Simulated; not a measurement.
Consider Ta2O5 (Pmmm).

```
Ta O
1.0
     3.67700    0.00000    0.00000
     0.00000    3.89700    0.00000
     0.00000    0.00000    6.21700
Ta O
2 5
Direct
  0.50000 0.00000 0.50000
  0.00000 0.00000 0.00000
  0.00000 0.00000 0.32200
  0.00000 0.00000 0.67800
  0.50000 0.50000 0.50000
  0.50000 0.00000 0.00000
  0.00000 0.50000 0.00000
```

Geometry: measured cell, ions relaxed with PBE. The runs that relaxed it are not among those shown. Spin-orbit coupling is left out unless a run names it.

Gaps computed with an electronic-structure code without a self-energy: PBE 0.31 eV, PBE+SOC 0.19 eV and HSE06+SOC 1.41 eV.

Estimate the G0W0@PBE gap with 6×6×4 mesh, 897 empty bands, screening to 270 eV, hard PAW files.

About 1.36 eV: on its mesh the run moves the gap from 0.33 eV by +1.03 eV. Spin-orbit coupling is not in that value; its −0.12 eV at the PBE level would bring it to about 1.24 eV. Bands and cutoff are finite, so the gap is not at the basis limit. The miss can reach some tenths of an eV and take either sign; the mesh is an error of its own. The 6×6×4 mesh is coarse for this cell (its supercell is 22 Å along the shortest edge). The RPA ε∞ on it, from the PBE start, is 5.47, 6.57 and 8.06; such meshes misread the long-range screening, most where the gap is narrow. The many-body steps are scalar-relativistic: spin-orbit coupling is not in them.

Measured cost of this study's runs, whether or not they are used above (Ta2O5, 7 atoms), all on 1 × NVIDIA H100 80GB HBM3 (shared by up to 3 runs) with 4 threads of AMD EPYC 7R13 (Zen 3), shared host:

| run | level | k-mesh | cutoff | empty bands | screening cutoff | frequencies | wall time |
| --- | --- | --- | --- | --- | --- | --- | --- |
| SCF and bands | PBE | 6×6×4 | 420 eV | – | – | – | 14 s |
| G0W0 | PBE | 6×6×4 | 930 eV | 897 | 270 eV | contour deformation | 10 min |
| SCF and bands | PBE, spin-orbit | 6×6×4 | 420 eV | – | – | – | 12 s |
| SCF and bands | HSE06, spin-orbit | 4×4×2 | 420 eV | – | – | – | 54 s |

[Paths, hosts, dates, memory and timing lines, banners, echoed tables and standing remarks are left out of the program output.]

[Logs are printed without paths, hosts, clocks, repeated set-up lines and the standing remarks that a program may print on its own settings, such as how far it seeks lower states.]

[Runs of the session that timed out or met a known fault of the program may be left out.]

[Cells called generated may have been cut or substituted from an entry of the Crystallography Open Database or the Materials Project.]

[Hosts, paths, dates, database ids (printed as entryN), source tags and the programs' standing remarks are cut or masked in the printed files.]
